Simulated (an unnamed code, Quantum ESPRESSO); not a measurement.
# LiF (Griceite): the LO frequency by hand

How high does the longitudinal optical mode of LiF (Griceite) lie, given the transverse one, the Born charge and ε∞?

Calculated with Quantum ESPRESSO 8.0 development, patched; DFT LDA, scalar-relativistic, plane waves, PseudoDojo norm-conserving pseudopotentials.

## 1. The relaxed structure

Symmetry: Fm-3m, No. 225, cubic system. The conventional cell has a = 3.905 Å, b = 3.905 Å, c = 3.905 Å, α = 90.00°, β = 90.00°, γ = 90.00°. Nearest to Li lie 6 F at 1.95 Å. Nearest to F lie 6 Li at 1.95 Å. Farther neighbours and most contacts between anions are not listed.

This is the cell after its relaxation at this level of theory, not the database cell from which that began.

## 2. What the response run gave

A linear-response run on the relaxed cell, with the response to an electric field; only its zone-centre results are used. Cutoff 84 Ry, k mesh 8×8×8.

Log:

```text
[banners, grids, parts of the stress and lines that vanish by symmetry left out]
Program PHONON v.8.0dev
     Dynamical matrices for q-points given in input
     (   1q-points):
[...]
Exchange-correlation= PW
                           (   1   4   0   0   0   0   0)
[...]
kinetic-energy cut-off    =      84.0000  Ry
     charge density cut-off    =     336.0000  Ry
     convergence threshold     =      1.0E-18
[...]
Exchange-correlation= PW
                           (   1   4   0   0   0   0   0)
[...]
q = (   0.0000000   0.0000000   0.0000000 )
     49 Sym.Ops. (with q -> -q+G )
     G cutoff =  463.4583  (  10417 G-vectors)     FFT grid: ( 32, 32, 32)
     number of k points=    29
[...]
Mode symmetry, O_h (m-3m)  point group:
[...]
Dielectric constant
[...]
End of electric fields calculation
          Dielectric constant in cartesian axis
          (       2.113923714      -0.000000000      -0.000000000 )
          (      -0.000000000       2.113923714       0.000000000 )
          (       0.000000000       0.000000000       2.113923714 )
          Effective charges (d Force / dE) in cartesian axis without acoustic sum rule applied (asr)
           atom    1  Li    Mean Z*:        1.04181
      Ex  (        1.04181        0.00000       -0.00000 )
      Ey  (        0.00000        1.04181       -0.00000 )
      Ez  (        0.00000       -0.00000        1.04181 )
           atom    2  F     Mean Z*:       -1.04177
      Ex  (       -1.04177        0.00000        0.00000 )
      Ey  (        0.00000       -1.04177        0.00000 )
      Ez  (       -0.00000       -0.00000       -1.04177 )
          Effective charges Sum: Mean:        0.00004
[...]
Effective charges (d Force / dE) in cartesian axis with asr applied:
           atom    1  Li    Mean Z*:        1.04179
[...]
atom    2  F     Mean Z*:       -1.04179
[...]
Dielectric constant from finite-differences
          (       2.113893739       0.000000000      -0.000000000 )
          (      -0.000000000       2.113893739      -0.000000000 )
          (       0.000000000       0.000000000       2.113893739 )
[...]
(       0.000000000       0.000000000      -0.000000000 )
          (       0.000000000       0.000000000       0.000000000 )
          (      -0.000000000      -0.000000000       0.000000000 )
          (      -0.000000000      -0.000000000       0.000000000 )
          (       0.000000000       0.000000000       0.000000000 )
          (      -0.000000000      -0.000000000       0.000000000 )
          (       0.000000000       0.000000000      -0.000000000 )
          (       0.000000000       0.000000000       0.000000000 )
[...]
(      -0.000000000      -0.000000000       0.000000000 )
          (      -0.000000000       0.000000000      -0.000000000 )
          (       0.000000000       0.000000000       0.000000000 )
          (       0.000000000       0.000000000      -0.000000000 )
          (       0.000000000       0.000000000       0.000000000 )
[...]
Representation #   1 modes #   1   2   3
[...]
End of self-consistent calculation
     Convergence has been achieved
     Representation #   2 modes #   4   5   6
[...]
End of self-consistent calculation
     Convergence has been achieved
[...]
Dielectric constant in cartesian axis
          (       2.113923714      -0.000000000      -0.000000000 )
          (      -0.000000000       2.113923714       0.000000000 )
          (       0.000000000       0.000000000       2.113923714 )
          Effective charges (d Force / dE) in cartesian axis without acoustic sum rule applied (asr)
           atom    1  Li    Mean Z*:        1.04181
      Ex  (        1.04181        0.00000       -0.00000 )
      Ey  (        0.00000        1.04181       -0.00000 )
      Ez  (        0.00000       -0.00000        1.04181 )
           atom    2  F     Mean Z*:       -1.04177
      Ex  (       -1.04177        0.00000        0.00000 )
      Ey  (        0.00000       -1.04177        0.00000 )
      Ez  (       -0.00000       -0.00000       -1.04177 )
          Effective charges Sum: Mean:        0.00004
[...]
Effective charges (d Force / dE) in cartesian axis with asr applied:
           atom    1  Li    Mean Z*:        1.04179
[...]
atom    2  F     Mean Z*:       -1.04179
[...]
q = (    0.000000000   0.000000000   0.000000000 )
[...]
freq (    1) =       0.103063 [THz] =       3.437804 [cm-1]
     freq (    2) =       0.103063 [THz] =       3.437804 [cm-1]
     freq (    3) =       0.103063 [THz] =       3.437804 [cm-1]
     freq (    4) =      10.278546 [THz] =     342.855406 [cm-1]
     freq (    5) =      10.278546 [THz] =     342.855406 [cm-1]
     freq (    6) =      10.278546 [THz] =     342.855406 [cm-1]
[...]
Mode symmetry, O_h (m-3m)  point group:
     freq (   1-   3) =          3.4  [cm-1]   --> T_1u G_15  G_4- I
     freq (   4-   6) =        342.9  [cm-1]   --> T_1u G_15  G_4- I

   JOB DONE.
```

```tsv
quantity	value
cell volume Ω (Å³)	14.886
mass of Li (u)	6.940
mass of F (u)	18.998
Born charge of Li, raw (e)	1.042
Born charge of F, raw (e)	-1.042
ε∞	2.114
ω(TO) after the sum rule (cm⁻¹)	342.9
```

## 3. The calculation

The charges must sum to zero over the cell; taking off their mean, 0.000 e, leaves Z* = 1.042 e on Li. In the polar mode Li moves against F, so the reduced mass is μ = 6.94 × 19.00 / 25.94 = 5.083 u.

A longitudinal wave builds up a field that adds to the restoring force: ω(LO)² = ω(TO)² + 4π Z*² / (μ Ω ε∞), in Hartree atomic units. With μ = 9266 electron masses and Ω = 100.46 bohr³ the second term is 6.9313e-06 Ha², or 333874 cm⁻² (1 Ha = 219474.6 cm⁻¹).

So ω(LO) = √(117546 + 333874) = 671.9 cm⁻¹, and by the Lyddane-Sachs-Teller relation ε₀ = ε∞ (ω(LO)/ω(TO))² = 8.12.

## 4. Check against the program

The analysis program adds the same non-analytic term to the full matrix, here for q along (1 0 0).

Log:

```text
[banner, memory and clock lines left out]
Program DYNMAT v.8.0dev

     Reading Dynamical Matrix from file g.dyn
     ...Force constants read
     ...epsilon and Z* read
     ...Raman cross sections read

     Polarizability (A^3 units)
     multiply by 0.729231 for Clausius-Mossotti correction (not under assume_isolated = 'mt')
         1.319580   -0.000000    0.000000
        -0.000000    1.319580    0.000000
        -0.000000    0.000000    1.319580

     IR activities are in (D/A)^2/amu units

# mode   [cm-1]    [THz]      IR
    1     -0.00   -0.0000    0.0000
    2     -0.00   -0.0000    0.0000
    3     -0.00   -0.0000    0.0000
    4    342.85   10.2783    4.9260
    5    342.85   10.2783    4.9260
    6    671.87   20.1421    4.9260
```

ε₀ comes from the program's run without a direction of q.

```tsv
quantity	by hand	program
ω(LO) (cm⁻¹)	671.9	671.9
ε₀	8.12	8.12
```

## 5. Outcome

- TO mode: 342.9 cm⁻¹
- LO mode: 671.9 cm⁻¹
- static dielectric constant: 8.118

In words: The LO mode of LiF (Griceite) lies at 672 cm⁻¹, 329 cm⁻¹ above the TO mode; the formula meets the program within 0.1 cm⁻¹, as it must for a cubic crystal with one polar mode. ω(LO)² − ω(TO)² goes with Z*²/ε∞: an error of 5 % in ε∞ would move the LO mode by 11.9 cm⁻¹, and semilocal functionals tend to overestimate ε∞. These are harmonic values at zero temperature, at the volume of this functional, for the structure held cubic; stability elsewhere in the zone is no part of this calculation.

Wall times in the study that this comes from, which may hold more runs than are used here (LDA, LiF, 2 atoms, k-mesh 8×8×8, cutoff 84 Ry), on shared hosts:

| program | run | hardware | runs | wall time |
| --- | --- | --- | --- | --- |
| Quantum ESPRESSO's pw.x | SCF | 2 MPI ranks of Intel Xeon Platinum 8375C at 2.90GHz (Ice Lake) | 1 | 2.5 s |
| Quantum ESPRESSO's ph.x | phonons by linear response | 2 MPI ranks of Intel Xeon Platinum 8375C at 2.90GHz (Ice Lake) | 1 | 62 s |
| Quantum ESPRESSO's dynmat.x | zone-centre modes, IR and Raman | 1 thread of Intel Xeon Platinum 8375C at 2.90GHz (Ice Lake) | 2 | 0.59 to 0.61 s each |

Each time is that of one step. Some steps read the files of earlier runs, which need not all be listed here.

[Host names and launcher messages were left out of these logs when they were recorded.]

[Logs are printed without paths, hosts, clocks, repeated set-up lines and the standing remarks that a program may print on its own settings, such as how far it seeks lower states.]

[Hosts, paths, dates, database ids (printed as entryN), source tags and the programs' standing remarks are cut or masked in the printed files.]
